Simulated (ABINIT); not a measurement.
MgS (F-43m), treated twice.

The structure is cubic, space group F-43m (No. 216). Conventional cell: a = 5.666 Å, b = 5.666 Å, c = 5.666 Å, α = 90.00°, β = 90.00°, γ = 90.00°. Mg has 4 S at 2.45 Å nearest. S has 4 Mg at 2.45 Å nearest. Farther neighbours and most contacts between anions are not listed.

```xyz
2
Lattice="0.0000 2.8331 2.8331 2.8331 0.0000 2.8331 2.8331 2.8331 0.0000" Properties=species:S:1:pos:R:3 pbc="T T T"
Mg    0.0000    0.0000    0.0000
S     4.2497    4.2497    4.2497
```

The cell and positions are those that the Materials Project relaxed with its own functionals (PBE, PBE+U or r2SCAN), kept fixed. This is not the form that MgS usually takes at ambient conditions.

The first (ABINIT, G0W0 on LDA, norm-conserving files, 4×4×4 mesh, 26 bands, screening to 87.1 eV, Godby-Needs plasmon pole) moved the gap on the mesh from 3.17 eV to 4.89 eV.

Q: What gap does the second give (ABINIT, self-consistent COHSEX on LDA, norm-conserving files, 4×4×4 mesh, 26 bands, screening to 87.1 eV, static, carried to self-consistency)?

6.48 eV, that is +1.59 eV from the first. The static self-energy lacks the factor Z, and iterating it weakens the screening, so it overshoots.

The 4×4×4 mesh is coarse for this cell, which bears on the long-range parts of exchange and screening.

In the updated screening the q = 0 part is built from Kohn-Sham bands under a rigid shift, the other q from the quasiparticle levels.

Measured cost of this study's runs, whether or not they are used above (ABINIT, LDA, MgS, 2 atoms, cutoff 38 Ha), all on 4 MPI ranks of Arm Neoverse V2, shared host:

| run | k-mesh | bands | screening cutoff | frequencies | runs | wall time |
| --- | --- | --- | --- | --- | --- | --- |
| SCF | 6×6×6 | – | – | – | 1 | 7.2 s |
| states at fixed density | 4×4×4 | 30 | – | – | 1 | 4.4 s |
| screening | 4×4×4 | 26 | 3.2 Ha | plasmon pole | 1 | 3.5 s |
| G0W0 self-energy | 4×4×4 | 26 | 3.2 Ha | plasmon pole | 1 | 2 s |
| self-consistent COHSEX self-energy, one cycle | 4×4×4 | 26 | 3.2 Ha | – | 4 | 33 s each |
| screening, one cycle | 4×4×4 | 26 | 3.2 Ha | – | 6 | 2 to 3.2 s each |

Each time is that of one step. Some steps read the files of earlier runs, which need not all be listed here.

[Paths, hosts, dates, memory and timing lines, banners, echoed tables and standing remarks are left out of the program output.]

[Logs are printed without paths, hosts, clocks, repeated set-up lines and the standing remarks that a program may print on its own settings, such as how far it seeks lower states.]

[Runs of the session that timed out or met a known fault of the program may be left out.]

[Hosts, paths, dates, database ids (printed as entryN), source tags and the programs' standing remarks are cut or masked in the printed files.]

[G0W0 gaps are taken among the corrected bands and points alone; a level outside them can change the order at an edge.]

[Where the unnamed code stands beside ABINIT at settings called matched, ABINIT's density can come from a denser mesh and the files from another edition; pairs whose starting gaps differed by over 0.03 eV were left out, so agreement reads better than it is.]
